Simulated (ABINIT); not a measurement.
# BeSe (F-43m): G0W0 in ABINIT against the wavefunction cutoff in GW, part 2 of 2

How does the gap of BeSe (F-43m) converge in the wavefunction cutoff in GW?

ABINIT 10.8.3; PBE and many-body steps on it, plane waves. Known limits of the many-body steps: not at the basis limit; exchange with frozen shells missing; no spin-orbit coupling; coarse k mesh.

So far. Step 2 (Screening, 4×4×4 mesh, 28 bands, screening to 106.1 eV): Local fields lower ε∞ by 13 %. On a Γ-centred mesh this coarse the value itself is usually too large, while a short band sum pulls it down. Step 5 (19.5 Ha): The gap on the mesh goes from 2.54 eV to 4.22 eV, a correction of +1.68 eV.

The database entry behind the starting cell differs from later determinations by our own check (about 1.3 % short), so it need not match the best structure at ambient conditions.

## (6) Screening, 4×4×4 mesh, 28 bands, screening to 106.1 eV

This step: RPA screening on PBE, plane waves, norm-conserving pseudopotentials.

The input, run.abi:

```
acell 3*1.0 Angstrom
rprim 
  -0.000000000000 2.535000000000 2.535000000000
  2.535000000000 0.000000000000 2.535000000000
  2.535000000000 2.535000000000 -0.000000000000
ntypat 2
znucl 4 34
natom 2
typat 1 2
xred 
  0.000000000000 0.000000000000 0.000000000000
  0.250000000000 0.250000000000 0.250000000000
pp_dirpath "pseudos"
pseudos "Be.upf, Se.upf"
ecut 39
ngkpt 4 4 4
nshiftk 1
shiftk 0 0 0
kptopt 1
chksymbreak 0
istwfk *1
occopt 1
irdwfk 1
optdriver 3
nband 28
ecuteps 3.9
inclvkb 2
awtr 1
symchi 1
ecutwfn 29.2
indata_prefix "in"
outdata_prefix "out"
tmpdata_prefix "tmp"
```

The run is started by

```sh
> OMP_NUM_THREADS=1 mpirun -n 4 abinit run.abi > log
```

The program printed:

```text
.Version 10.8.3 of ABINIT. v10.8.2 released Aug 2026.

 Symmetries : space group F-4 3 m (#216); Bravais cF (face-center cubic)
[... echo of the input left out ...]
== DATASET  1 ==================================================================
-   mpi_nproc: 4, omp_nthreads: 1 (-1 if OMP is not activated)

--- !DatasetInfo
iteration_state: {dtset: 1, }
dimensions: {natom: 2, nkpt: 8, mband: 28, nsppol: 1, nspinor: 1, nspden: 1, mpw: 1676, }
cutoff_energies: {ecut:  29.2, pawecutdg:  -1.0, }
[...]
--------------------------------------------------------------------------------
[... chi0 elements left out ...]
 For q-point:  0.000010 0.000020 0.000030
  dielectric constant =   6.9229
  dielectric constant without local fields =   7.9108

  Average fulfillment of the sum rule on Im[epsilon] for q-point    1 :     27.80  [%]
[... wings left out ...]
  q-point number  2        q = ( 0.250000, 0.000000, 0.000000) [r.l.u.]
--------------------------------------------------------------------------------
[... chi0 elements left out ...]
  Average fulfillment of the sum rule on Im[epsilon] for q-point    2 :     43.40  [%]

 [... 6 further q-points ...]
```

Wall time 6.2 s (4 MPI ranks of Arm Neoverse N1, shared host); peak memory 0.37 GiB; 25 s of CPU time.

Numbers from this step:

- ε∞ with local fields, on this mesh, along the program's q direction: 6.923
- the same without local fields: 7.911
- plasma frequency: 29.09 eV
- plane waves in the screening matrix: 65

## (7) 29.2 Ha

This step: G0W0 on PBE, plane waves, norm-conserving pseudopotentials.

Edit run.abi of step 6 so:

```diff
@@ -23,8 +23,17 @@
 irdwfk 1
-optdriver 3
+optdriver 4
 nband 28
+gwcalctyp 0
+ecutsigx 29.2
+symsigma 1
+nkptgw 2
+kptgw 
+  0.0000000000 0.0000000000 0.0000000000
+  0.5000000000 0.5000000000 0.0000000000
+bdgw 
+  8 14
+  9 12
 ecuteps 3.9
-inclvkb 2
-awtr 1
-symchi 1
+irdscr 1
+ppmodel 1
 ecutwfn 29.2
```

The program printed:

```text
.Version 10.8.3 of ABINIT. v10.8.2 released Aug 2026.

 Symmetries : space group F-4 3 m (#216); Bravais cF (face-center cubic)
[... echo of the input left out ...]
== DATASET  1 ==================================================================
-   mpi_nproc: 4, omp_nthreads: 1 (-1 if OMP is not activated)

--- !DatasetInfo
iteration_state: {dtset: 1, }
dimensions: {natom: 2, nkpt: 8, mband: 28, nsppol: 1, nspinor: 1, nspden: 1, mpw: 1676, }
cutoff_energies: {ecut:  29.2, pawecutdg:  -1.0, }
[...]
Band     E0 <VxcDFT>   SigX SigC(E0)      Z dSigC/dE  Sig(E)    E-E0       E
[...]
11   6.631  -9.437  -5.252  -3.366   0.831  -0.203  -8.757   0.680   7.312
       12   8.295 -10.253  -5.570  -3.467   0.826  -0.210  -9.248   1.005   9.299

== END DATASET(S) ==============================================================
================================================================================

 -outvars: echo values of variables after computation  --------
           etotal      0.0000000000E+00
            nband          28
             nkpt           8
          spgroup         216
 [... the other variables as echoed above ...]

 Calculation completed.
```

It took 3.5 s on 4 MPI ranks; peak memory 0.41 GiB.

Numbers from this step:

- G0W0 gap on the points computed: 4.221 eV
- starting gap on the mesh: 2.536 eV
- k of the valence top: 0, 0, 0
- k of the conduction bottom: 0.5, 0.5, 0
- least direct G0W0 gap on the computed points: 6.427 eV

Against the run before, the gap moves by +0.000 eV.

## (8) Screening, 4×4×4 mesh, 28 bands, screening to 106.1 eV

This step: RPA screening on PBE, plane waves, norm-conserving pseudopotentials.

Edit run.abi of step 7 so:

```diff
@@ -23,18 +23,8 @@
 irdwfk 1
-optdriver 4
+optdriver 3
 nband 28
-gwcalctyp 0
-ecutsigx 29.2
-symsigma 1
-nkptgw 2
-kptgw 
-  0.0000000000 0.0000000000 0.0000000000
-  0.5000000000 0.5000000000 0.0000000000
-bdgw 
-  8 14
-  9 12
 ecuteps 3.9
-irdscr 1
-ppmodel 1
-ecutwfn 29.2
+inclvkb 2
+awtr 1
+symchi 1
 indata_prefix "in"
```

The program printed:

```text
.Version 10.8.3 of ABINIT. v10.8.2 released Aug 2026.

 Symmetries : space group F-4 3 m (#216); Bravais cF (face-center cubic)
[... echo of the input left out ...]
== DATASET  1 ==================================================================
-   mpi_nproc: 4, omp_nthreads: 1 (-1 if OMP is not activated)

--- !DatasetInfo
iteration_state: {dtset: 1, }
dimensions: {natom: 2, nkpt: 8, mband: 28, nsppol: 1, nspinor: 1, nspden: 1, mpw: 2637, }
cutoff_energies: {ecut:  39.0, pawecutdg:  -1.0, }
[...]
--------------------------------------------------------------------------------
[... chi0 elements left out ...]
 For q-point:  0.000010 0.000020 0.000030
  dielectric constant =   6.9100
  dielectric constant without local fields =   7.8941

  Average fulfillment of the sum rule on Im[epsilon] for q-point    1 :     27.82  [%]
[... wings left out ...]
  q-point number  2        q = ( 0.250000, 0.000000, 0.000000) [r.l.u.]
--------------------------------------------------------------------------------
[... chi0 elements left out ...]
  Average fulfillment of the sum rule on Im[epsilon] for q-point    2 :     43.40  [%]

 [... 6 further q-points ...]
```

Run time: 6.8 s. Hardware: 4 MPI ranks; peak memory 0.41 GiB.

This step gave:

| Property | Result |
| --- | --- |
| ε∞ with local fields, on this mesh, along the program's q direction | 6.91 |
| the same without local fields | 7.894 |
| plasma frequency | 29.09 eV |
| plane waves in the screening matrix | 65 |

## (9) 39 Ha

This step: G0W0 on PBE, plane waves, norm-conserving pseudopotentials.

Edit run.abi of step 8 so:

```diff
@@ -23,8 +23,17 @@
 irdwfk 1
-optdriver 3
+optdriver 4
 nband 28
+gwcalctyp 0
+ecutsigx 39
+symsigma 1
+nkptgw 2
+kptgw 
+  0.0000000000 0.0000000000 0.0000000000
+  0.5000000000 0.5000000000 0.0000000000
+bdgw 
+  8 14
+  9 12
 ecuteps 3.9
-inclvkb 2
-awtr 1
-symchi 1
+irdscr 1
+ppmodel 1
 indata_prefix "in"
```

The program printed:

```text
.Version 10.8.3 of ABINIT. v10.8.2 released Aug 2026.

 Symmetries : space group F-4 3 m (#216); Bravais cF (face-center cubic)
[... echo of the input left out ...]
== DATASET  1 ==================================================================
-   mpi_nproc: 4, omp_nthreads: 1 (-1 if OMP is not activated)

--- !DatasetInfo
iteration_state: {dtset: 1, }
dimensions: {natom: 2, nkpt: 8, mband: 28, nsppol: 1, nspinor: 1, nspden: 1, mpw: 2637, }
cutoff_energies: {ecut:  39.0, pawecutdg:  -1.0, }
[...]
Band     E0 <VxcDFT>   SigX SigC(E0)      Z dSigC/dE  Sig(E)    E-E0       E
[...]
11   6.631  -9.438  -5.262  -3.366   0.831  -0.203  -8.765   0.673   7.305
       12   8.295 -10.266  -5.601  -3.467   0.826  -0.210  -9.276   0.990   9.285

== END DATASET(S) ==============================================================
================================================================================

 -outvars: echo values of variables after computation  --------
           etotal      0.0000000000E+00
            nband          28
             nkpt           8
          spgroup         216
 [... the other variables as echoed above ...]

 Calculation completed.
```

Wall time 3.9 s (4 MPI ranks); peak memory 0.51 GiB.

Numbers from this step:

```
G0W0 gap on the points computed              : 4.215 eV
starting gap on the mesh                     : 2.536 eV
k of the valence top                         : 0, 0, 0
k of the conduction bottom                   : 0.5, 0.5, 0
least direct G0W0 gap on the computed points : 6.429 eV
```

Against the run before, the gap moves by −0.006 eV.

## (10) Side by side

Times are wall times on 4 MPI ranks of Arm Neoverse N1, shared host, good to a factor of about two. A run's time includes the screening step that it read.

| run | mesh | bands | screening cutoff (eV) | DFT gap (eV) | gap on the mesh (eV) | direct (eV) | ε∞ used | time |
| --- | --- | --- | --- | --- | --- | --- | --- | --- |
| 11.7 Ha | 4×4×4 | 28 | 106.1 | 2.536 | 4.046 | 6.463 | 6.97 | 6.1 s |
| 19.5 Ha | 4×4×4 | 28 | 106.1 | 2.536 | 4.221 | 6.425 | 7.06 | 7 s |
| 29.2 Ha | 4×4×4 | 28 | 106.1 | 2.536 | 4.221 | 6.427 | 6.92 | 9.7 s |
| 39 Ha | 4×4×4 | 28 | 106.1 | 2.536 | 4.215 | 6.429 | 6.91 | 11 s |

## (11) Results

```json
{
 "11.7 Ha": "4.046 eV",
 "19.5 Ha": "4.221 eV",
 "29.2 Ha": "4.221 eV",
 "39 Ha": "4.215 eV",
 "known limits": "not at the basis limit; exchange with frozen shells missing; no spin-orbit coupling; coarse k mesh"
}
```

The setting moved: wavefunction cutoff in GW. From 11.7 Ha to 39 Ha the gap moves by +0.17 eV. It holds to 0.03 eV from 19.5 Ha on. Bands and screening cutoff are coupled, so a series along one setting does not show full convergence. The exchange cutoff follows the wavefunction cutoff here. Bands and cutoff are finite, so the gap is not at the basis limit. The miss can reach some tenths of an eV and take either sign; the mesh is an error of its own. In the G0W0 runs levels were corrected at 2 k points alone, so a gap called «on the mesh» is the least over those, and an edge elsewhere would be missed. The 4×4×4 mesh is coarse for this cell, which bears on the long-range parts of exchange and screening. The norm-conserving file of at least one element keeps a d shell over frozen s and p shells of the same row. Exchange with those shells is missing from the self-energy, an error of 0.3 to 0.9 eV in cases checked, whose sign depends on which edge lies on those atoms. The many-body steps are scalar-relativistic: spin-orbit coupling is not in them.

[Paths, hosts, dates, memory and timing lines, banners, echoed tables and standing remarks are left out of the program output.]

[Logs are printed without paths, hosts, clocks, repeated set-up lines and the standing remarks that a program may print on its own settings, such as how far it seeks lower states.]

[Runs of the session that timed out or met a known fault of the program may be left out.]

[Hosts, paths, dates, database ids (printed as entryN), source tags and the programs' standing remarks are cut or masked in the printed files.]

[G0W0 gaps are taken among the corrected bands and points alone; a level outside them can change the order at an edge.]

[Where the unnamed code stands beside ABINIT at settings called matched, ABINIT's density can come from a denser mesh and the files from another edition; pairs whose starting gaps differed by over 0.03 eV were left out, so agreement reads better than it is.]
